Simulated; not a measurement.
# The InAs/GaSb superlattice along [001]: levels across the interface, part 2 of 3

Wanted: how the levels line up in the InAs/GaSb superlattice along [001]. Spin–orbit coupling is left out of the bands throughout.

DFT, LDA, plane-wave PAW, default files, scalar-relativistic.

So far: Starting point; Bands by layer.

### Step 2. Bands by layer (continued)

Peaks of A(k,E) at the labelled points: for each region the eleven nearest the zero at most, each over 6 % of that point's highest, less those above the energy where the solved bands run out; weight and spread sum the levels within three half widths or 0.3 eV, so near peaks share levels. Peaks of the spectral function, the first 40 of 74 rows:

| point | weight on | E (eV) | A (1/eV) | weight near the peak | rms spread of levels (eV) |
| --- | --- | --- | --- | --- | --- |
| M | total | -6.87 | 6.395 | 4 | 0.061 |
| M | total | -6.15 | 6.423 | 4 | 0.061 |
| M | total | -2.99 | 15.84 | 16 | 0.247 |
| M | total | 1.17 | 6.871 | 4 | 0.022 |
| M | total | 2.19 | 11.27 | 8 | 0.092 |
| M | total | 3.91 | 4.834 | 4 | 0.149 |
| M | InAs middle | -6.17 | 2.261 | 1.453 | 0.039 |
| M | InAs middle | -2.99 | 3.117 | 2.898 | 0.224 |
| M | InAs middle | 1.17 | 0.938 | 0.525 | 0.02 |
| M | InAs middle | 2.25 | 2.104 | 1.634 | 0.106 |
| M | InAs middle | 3.91 | 0.909 | 0.733 | 0.148 |
| M | GaSb middle | -6.85 | 2.259 | 1.447 | 0.035 |
| M | GaSb middle | -2.99 | 2.732 | 2.943 | 0.265 |
| M | GaSb middle | 1.19 | 1.58 | 0.945 | 0.022 |
| M | GaSb middle | 2.17 | 1.839 | 1.278 | 0.09 |
| Γ | total | -4.07 | 3.543 | 2 | 0.011 |
| Γ | total | -2.37 | 9.679 | 8 | 0.195 |
| Γ | total | -1.71 | 7.859 | 6 | 0.235 |
| Γ | total | -0.73 | 7.356 | 5 | 0.172 |
| Γ | total | -0.07 | 5.793 | 4 | 0.147 |
| Γ | total | 1.05 | 6.107 | 6 | 0.231 |
| Γ | total | 1.49 | 6.602 | 10 | 0.391 |
| Γ | total | 1.91 | 6.717 | 7 | 0.306 |
| Γ | total | 2.75 | 5.952 | 6 | 0.268 |
| Γ | total | 3.13 | 5.544 | 6 | 0.267 |
| Γ | InAs middle | -5.67 | 0.772 | 0.474 | 0.03 |
| Γ | InAs middle | -4.07 | 0.706 | 0.402 | 0.011 |
| Γ | InAs middle | -2.39 | 1.9 | 1.505 | 0.171 |
| Γ | InAs middle | -1.71 | 1.368 | 1.068 | 0.239 |
| Γ | InAs middle | -0.77 | 1.599 | 1.055 | 0.164 |
| Γ | InAs middle | -0.15 | 0.854 | 0.638 | 0.244 |
| Γ | InAs middle | 1.53 | 1.457 | 1.83 | 0.29 |
| Γ | InAs middle | 1.89 | 1.69 | 1.738 | 0.289 |
| Γ | InAs middle | 2.41 | 0.819 | 1.33 | 0.346 |
| Γ | InAs middle | 3.33 | 0.808 | 0.66 | 0.238 |
| Γ | GaSb middle | -5.69 | 0.444 | 0.261 | 0.042 |
| Γ | GaSb middle | -4.07 | 0.586 | 0.329 | 0.011 |
| Γ | GaSb middle | -2.35 | 2.023 | 1.462 | 0.148 |
| Γ | GaSb middle | -1.71 | 1.382 | 1.03 | 0.236 |
| Γ | GaSb middle | -0.71 | 1.217 | 0.96 | 0.246 |

The DOS has structure finer than the step of the table below, so its rows give means over 2 eV, whole bins alone (the curve runs from -29.9 to 3.81 eV). Peaks (eV: height): total -28.6: 172, -15.1: 183, -14.6: 129; As 4p -5.9: 4.07, -1.8: 4.74, 2.2: 2.09, 3.5: 1.41; Sb 5p -3.5: 3.00, -2.5: 3.96, -1.6: 3.81, -1.2: 3.52; Ga 4p -3.5: 2.23, -2.5: 2.59, 2.7: 2.04, 3.6: 4.42; In 5p -3.4: 1.94, -2.5: 2.21, 2.0: 2.26, 3.6: 3.52.

The DOS by E, zero at the top of the filled bands on the mesh; means over each step; 7 of 12 lines; values in states/eV/cell:

| E (eV) | total | As 4p | Sb 5p | Ga 4p | In 5p | As 4s | Sb 5s |
| --- | --- | --- | --- | --- | --- | --- | --- |
| -28 | 20.0 | 4.8e-5 | 3.7e-4 | 0.0179 | 0.00200 | 8.3e-6 | 4.5e-5 |
| -26 | 0 | 0 | 0 | 0 | 0 | 0 | 0 |
| -24 | 0 | 0 | 0 | 0 | 0 | 0 | 0 |
| -22 | 0 | 0 | 0 | 0 | 0 | 0 | 0 |
| -20 | 0 | 0 | 0 | 0 | 0 | 0 | 0 |
| -18 | 0 | 0 | 0 | 0 | 0 | 0 | 0 |
| -16 | 16.0 | 0.00611 | 0.0322 | 0.00728 | 0.00187 | 0.0160 | 0.0408 |
| -14 | 24.0 | 0.0910 | 0.0177 | 0.00398 | 0.0297 | 0.178 | 0.0148 |
| -12 | 1.75 | 0.0299 | 0.0199 | 0.0800 | 0.192 | 0.813 | 0.181 |
| -10 | 6.21 | 0.0472 | 0.125 | 0.771 | 0.582 | 1.70 | 2.05 |
| -8 | 0.0459 | 0.00129 | 0.00255 | 0.00710 | 0.00310 | 7.9e-5 | 0.0250 |
| -6 | 6.12 | 1.36 | 1.17 | 0.292 | 0.200 | 0.148 | 0.263 |
| -4 | 4.84 | 1.34 | 1.18 | 0.786 | 0.621 | 0.134 | 0.154 |
| -2 | 11.5 | 3.97 | 3.32 | 1.96 | 1.63 | 0.0709 | 0.0979 |
| 0 | 1.95 | 0.518 | 0.718 | 0.265 | 0.195 | 0.0472 | 0.0349 |
| 2 | 9.02 | 1.18 | 1.40 | 1.41 | 1.42 | 0.484 | 0.518 |

Simulated valence spectra by photon energy, shown to 13 eV, since a deeper line would dwarf them at some energies; the 100 % can be that line's tail at the edge; this run's widths, added to any smearing of the DOS itself: Gaussian 0.2 eV, Lorentzian 0.05 eV plus 0.05 an eV of depth. Table of intensity by binding energy, zero at the top of the filled bands on the mesh; values in % of the maximum within 13 eV:

| binding energy (eV) | 21.2 eV | 60 eV | 900 eV | 1486.7 eV | 5414.7 eV |
| --- | --- | --- | --- | --- | --- |
| -1.0 | 0.837 | 2.11 | 2.28 | 2.50 | 1.69 |
| -0.5 | 1.30 | 2.26 | 2.61 | 2.92 | 2.13 |
| 0.0 | 7.33 | 2.96 | 5.48 | 7.03 | 7.34 |
| 0.5 | 26.3 | 4.98 | 14.4 | 19.6 | 22.1 |
| 1.0 | 58.3 | 8.11 | 29.3 | 40.5 | 46.1 |
| 1.5 | 89.1 | 10.9 | 43.9 | 60.9 | 69.4 |
| 2.0 | 95.7 | 11.4 | 47.6 | 66.1 | 75.8 |
| 2.5 | 98.5 | 11.6 | 49.6 | 69.2 | 80.5 |
| 3.0 | 74.9 | 9.99 | 40.1 | 55.8 | 66.0 |
| 3.5 | 61.6 | 9.15 | 34.4 | 47.8 | 57.2 |
| 4.0 | 16.6 | 5.94 | 14.7 | 19.7 | 24.4 |
| 4.5 | 13.4 | 6.29 | 14.8 | 19.9 | 25.8 |
| 5.0 | 18.1 | 7.49 | 19.6 | 26.9 | 36.4 |
| 5.5 | 27.9 | 9.15 | 27.7 | 38.7 | 54.2 |
| 6.0 | 41.8 | 11.3 | 39.3 | 55.6 | 80.1 |
| 6.5 | 25.5 | 10.4 | 29.8 | 41.9 | 60.0 |
| 7.0 | 7.30 | 7.95 | 13.7 | 17.4 | 20.4 |
| 7.5 | 2.48 | 7.92 | 10.1 | 11.4 | 10.2 |
| 8.0 | 1.58 | 8.87 | 10.7 | 11.9 | 10.0 |
| 8.5 | 1.56 | 10.4 | 13.3 | 15.0 | 14.2 |
| 9.0 | 3.10 | 13.6 | 21.9 | 27.0 | 34.0 |
| 9.5 | 5.83 | 18.5 | 35.5 | 46.1 | 65.7 |
| 10.0 | 6.39 | 24.7 | 44.8 | 58.1 | 79.3 |
| 10.5 | 6.84 | 34.9 | 59.1 | 76.5 | 99.5 |
| 11.0 | 4.76 | 36.1 | 55.9 | 69.8 | 83.6 |
| 11.5 | - | 37.5 | 49.7 | 57.7 | 57.0 |
| 12.0 | - | 45.5 | 51.9 | 55.4 | 39.7 |
| 12.5 | - | 64.1 | 66.5 | 67.3 | 34.6 |

Maxima picked by a test of local sharpness, so broad peaks and shoulders can be missing; peaks within 0.45 eV of a curve's cut are left out. Valence peaks, by row:

| photon energy (eV) | binding energy (eV) | height (% of the maximum within 13 eV) | main shell | its share (%) |
| --- | --- | --- | --- | --- |
| 21.2 | 10.46 | 6.871 | In 5p | 40.66 |
| 21.2 | 5.962 | 42.28 | As 4p | 66.82 |
| 21.2 | 2.412 | 100 | As 4p | 52.67 |
| 21.2 | 1.762 | 98.52 | As 4p | 53.95 |
| 60 | 28.61 | 1310 | Sb 4d | 99.88 |
| 60 | 14.61 | 1480 | In 4d | 87.71 |
| 60 | 6.012 | 11.29 | In 4d | 34.31 |
| 60 | 1.762 | 11.85 | In 4d | 33.27 |
| 900 | 28.61 | 817.2 | Sb 4d | 99.77 |
| 900 | 14.71 | 1447 | In 4d | 66.72 |
| 900 | 10.61 | 60.08 | In 4d | 33.83 |
| 900 | 5.962 | 39.44 | As 4p | 27.97 |
| 900 | 2.412 | 50.11 | As 4p | 41.03 |
| 900 | 1.762 | 48.82 | As 4p | 42.5 |
| 1487 | 28.61 | 929.2 | Sb 4d | 99.81 |
| 1487 | 14.66 | 1434 | In 4d | 77.76 |
| 1487 | 10.61 | 77.41 | As 4s | 37.46 |
| 1487 | 5.962 | 55.82 | As 4p | 26.41 |
| 1487 | 2.412 | 69.81 | As 4p | 39.37 |
| 1487 | 1.762 | 67.79 | As 4p | 40.91 |
| 5415 | 28.61 | 475.5 | Sb 4d | 99.83 |
| 5415 | 14.61 | 609.3 | In 4d | 89.32 |
| 5415 | 10.56 | 100 | As 4s | 51.9 |
| 5415 | 5.962 | 80.33 | In 5s | 35.09 |
| 5415 | 2.462 | 81.06 | Sb 5p | 39.58 |
| 5415 | 1.762 | 77.63 | Sb 5p | 41.7 |

From the top of the filled bands on the mesh. The planar mean, electrostatic potential by z:

z (Å), planar mean, electrostatic potential (eV) and a bar from the least value:
```
      0.0      -4.51 
      0.5      -3.48 #######
      1.0      -1.72 ###################
      1.5      -0.05 ##############################
      2.0      -1.31 ######################
      2.5      -3.04 ##########
      3.0      -4.48 
      3.5      -3.48 #######
      4.0      -1.73 ###################
      4.5      -0.05 ##############################
      5.0      -1.26 ######################
      5.5      -3.01 ##########
      6.0      -4.44 
      6.5      -3.47 #######
      7.0      -1.73 ###################
      7.5      -0.05 ##############################
      8.0      -1.23 ######################
      8.5      -3.00 ##########
      9.0      -4.42 #
      9.5      -3.46 #######
     10.0      -1.78 ##################
     10.5      -0.21 #############################
     11.0      -1.60 ####################
     11.5      -2.29 ###############
     12.0      -1.98 #################
     12.5      -2.29 ###############
     13.0      -3.09 ##########
     13.5      -3.42 #######
     14.0      -2.71 ############
     14.5      -2.04 #################
     15.0      -2.00 #################
     15.5      -2.28 ###############
     16.0      -3.07 ##########
     16.5      -3.45 #######
     17.0      -2.74 ############
     17.5      -2.06 ################
     18.0      -2.02 #################
     18.5      -2.26 ###############
     19.0      -3.04 ##########
     19.5      -3.48 #######
     20.0      -2.77 ############
     20.5      -2.06 ################
     21.0      -2.02 #################
     21.5      -2.26 ###############
     22.0      -2.96 ##########
     22.5      -3.35 ########
     23.0      -2.43 ##############
     23.5      -2.14 ################
     24.0      -4.28 ##
```

Shapes are the site's partial DOS without matrix elements, which overweights lines from ligand s bands. Table of intensity by emission energy less the core level's binding energy, zero at the top of the filled bands on the mesh; read off at these points; 7 of 10 lines; values in % of the unpolarised maximum:

| emission energy less the core level's binding energy (eV) | As K-beta valence | As K-beta valence, E along x | As K-beta valence, E along y | As K-beta valence, E along z | As L3-N1 | Ga K-beta valence | Ga K-beta valence, E along x |
| --- | --- | --- | --- | --- | --- | --- | --- |
| -29.0 | 0.365 | 0.366 | 0.364 | 0.364 | 0.278 | 0.880 | 0.909 |
| -28.0 | 0.397 | 0.399 | 0.396 | 0.397 | 0.313 | 0.883 | 0.910 |
| -27.0 | 0.434 | 0.435 | 0.433 | 0.433 | 0.353 | 0.734 | 0.752 |
| -26.0 | 0.475 | 0.477 | 0.474 | 0.474 | 0.403 | 0.656 | 0.666 |
| -25.0 | 0.524 | 0.526 | 0.523 | 0.522 | 0.464 | 0.648 | 0.655 |
| -24.0 | 0.581 | 0.583 | 0.580 | 0.579 | 0.541 | 0.682 | 0.687 |
| -23.0 | 0.649 | 0.651 | 0.648 | 0.647 | 0.640 | 0.743 | 0.746 |
| -22.0 | 0.731 | 0.734 | 0.731 | 0.729 | 0.769 | 0.829 | 0.830 |
| -21.0 | 0.833 | 0.837 | 0.833 | 0.830 | 0.944 | 0.942 | 0.941 |
| -20.0 | 0.964 | 0.968 | 0.964 | 0.959 | 1.19 | 1.09 | 1.09 |
| -19.0 | 1.14 | 1.14 | 1.14 | 1.13 | 1.56 | 1.29 | 1.28 |
| -18.0 | 1.39 | 1.40 | 1.39 | 1.38 | 2.18 | 1.57 | 1.55 |
| -17.0 | 1.79 | 1.80 | 1.80 | 1.78 | 3.36 | 1.98 | 1.94 |
| -16.0 | 2.51 | 2.53 | 2.51 | 2.49 | 6.37 | 2.62 | 2.54 |
| -15.0 | 3.49 | 3.54 | 3.47 | 3.46 | 12.5 | 3.53 | 3.39 |
| -14.0 | 3.80 | 3.87 | 3.78 | 3.77 | 13.5 | 4.78 | 4.54 |
| -13.0 | 3.81 | 3.83 | 3.83 | 3.77 | 20.3 | 7.37 | 6.86 |
| -12.0 | 4.49 | 4.47 | 4.57 | 4.43 | 50.7 | 13.2 | 12.1 |
| -11.0 | 5.65 | 5.58 | 5.78 | 5.59 | 96.3 | 23.5 | 22.2 |
| -10.0 | 6.95 | 6.84 | 7.16 | 6.85 | 72.2 | 32.5 | 33.5 |
| -9.0 | 9.23 | 9.08 | 9.56 | 9.06 | 25.8 | 28.4 | 30.8 |
| -8.0 | 14.5 | 14.2 | 15.1 | 14.1 | 11.4 | 19.7 | 21.0 |
| -7.0 | 26.3 | 25.9 | 27.4 | 25.6 | 8.43 | 20.7 | 21.5 |
| -6.0 | 42.3 | 42.9 | 42.6 | 41.5 | 10.9 | 27.3 | 28.1 |
| -5.0 | 49.5 | 50.4 | 49.1 | 49.1 | 11.5 | 35.0 | 35.6 |
| -4.0 | 63.6 | 63.7 | 63.7 | 63.4 | 9.22 | 58.9 | 58.8 |
| -3.0 | 90.0 | 90.1 | 90.1 | 89.9 | 7.50 | 92.2 | 92.2 |
| -2.3 | 99.9 | 100 | 98.8 | 100 | 6.05 | 99.9 | 101 |
| -2.2 | 100.0 | 101 | 98.7 | 101 | 5.81 | 99.4 | 100 |
| -2.0 | 99.0 | 99.8 | 97.4 | 100.0 | 5.31 | 97.4 | 98.5 |
| -1.0 | 74.4 | 75.1 | 71.6 | 76.4 | 2.92 | 68.2 | 70.1 |
| 0.0 | 39.7 | 40.0 | 37.8 | 41.1 | 1.53 | 33.3 | 34.8 |
| 1.0 | 19.8 | 20.0 | 19.0 | 20.4 | 0.975 | 15.7 | 16.4 |

Sums over each group's atoms; left-over states aren't shared out by site. Site centres, by row:

| group | element | shell | occupied states | centre of occupied part (eV) | centre up to the window's top (eV) |
| --- | --- | --- | --- | --- | --- |
| InAs middle | As | 4s | 1.532 | -10.3 | -8.229 |
| InAs middle | As | 4p | 3.693 | -3.168 | -2.1 |
| InAs middle | In | 5s | 1.089 | -6.337 | -3.154 |
| InAs middle | In | 5p | 1.668 | -4.671 | -1.576 |
| InAs middle | In | 4d | 9.98 | -14.47 | -14.46 |
| GaSb middle | Sb | 5s | 1.413 | -9.079 | -6.802 |
| GaSb middle | Sb | 5p | 3.225 | -3.227 | -1.818 |
| GaSb middle | Sb | 4d | 9.991 | -28.63 | -28.61 |
| GaSb middle | Ga | 4s | 1.226 | -6.965 | -4.234 |
| GaSb middle | Ga | 4p | 2.111 | -4.274 | -1.507 |
| GaSb middle | Ga | 3d | 9.989 | -15.04 | -15.03 |
| other atoms | In | 5s | 3.313 | -6.309 | -3.201 |
| other atoms | In | 5p | 5.141 | -4.565 | -1.482 |
| other atoms | In | 4d | 29.94 | -14.48 | -14.47 |
| other atoms | As | 4s | 4.586 | -10.33 | -8.255 |
| other atoms | As | 4p | 10.96 | -3.215 | -2.104 |
| other atoms | Ga | 4s | 3.645 | -6.978 | -4.202 |
| other atoms | Ga | 4p | 6.152 | -4.366 | -1.566 |
| other atoms | Ga | 3d | 29.97 | -15.05 | -15.04 |
| other atoms | Sb | 5s | 4.259 | -9.035 | -6.804 |
| other atoms | Sb | 5p | 9.817 | -3.153 | -1.816 |
| other atoms | Sb | 4d | 29.97 | -28.58 | -28.57 |

The spectra weight each projected shell by its atomic cross section (Dirac–Hartree–Slater) and angular factor, for unpolarised light with the analyser at 45° from the beam. Broadening, on top of any smearing of the DOS itself: a Gaussian of 0.2 eV and a Lorentzian of 0.05 eV plus 0.05 times the binding energy (full widths), Fermi edge at 77 K. Curves are cut 10 eV under the photon energy, above any shell that the free atom's threshold puts out of reach, or at the lower edge of the window: 11.2 eV at 21.2 eV, 29.9 eV at 60 eV, 29.9 eV at 900 eV, 29.9 eV at 1486.7 eV and 29.9 eV at 5414.7 eV. Dipole terms alone, which is rough above 3 keV; no background, satellites or final-state effects.

How the area divides among the shells (%):

| shell | 21.2 eV | 60 eV | 900 eV | 1486.7 eV | 5414.7 eV |
| --- | --- | --- | --- | --- | --- |
| In 5s | 0.1 | 0.0 | 0.4 | 0.6 | 2.2 |
| In 5p | 6.5 | 0.0 | 0.3 | 0.4 | 1.2 |
| In 4d | 0.0 | 36.4 | 32.9 | 34.5 | 30.9 |
| As 4s | 0.1 | 0.1 | 0.9 | 1.4 | 4.8 |
| As 4p | 50.5 | 0.2 | 1.6 | 2.1 | 3.4 |
| Ga 4s | 0.1 | 0.1 | 0.5 | 0.7 | 2.3 |
| Ga 4p | 7.8 | 0.0 | 0.4 | 0.5 | 0.7 |
| Ga 3d | 0.0 | 10.3 | 24.5 | 17.2 | 6.5 |
| Sb 5s | 0.3 | 0.1 | 0.7 | 1.0 | 4.2 |
| Sb 5p | 34.5 | 0.2 | 1.1 | 1.7 | 5.0 |
| Sb 4d | 0.0 | 52.6 | 36.8 | 39.9 | 38.7 |

Regions along c: InAs middle from 3.0 to 7.4 Å, GaSb middle from 15.0 to 19.5 Å.

The largest force component on a free atom is 0.006 eV/Å, so the atoms are at rest for these settings too.

Run time: 5.9 min on 2 threads of Intel Xeon at 2.80GHz (Skylake/Cascade Lake), shared host (SCF, states at listed k-points and DOS, LDA, InGaSbAs, 16 atoms, k-mesh 6×6×1, cutoff 420 eV, dense mesh 10×10×2).

(Part 2 of 3 ends here.)

[Logs are printed without paths, hosts, clocks, repeated set-up lines and the standing remarks that a program may print on its own settings, such as how far it seeks lower states.]

[Hosts, paths, dates, database ids (printed as entryN), source tags and the programs' standing remarks are cut or masked in the printed files.]

[Maps of the electrostatic potential energy from the program leave out the sawtooth potential of an applied field or a dipole correction, so their vacuum need not be flat; work functions include it.]
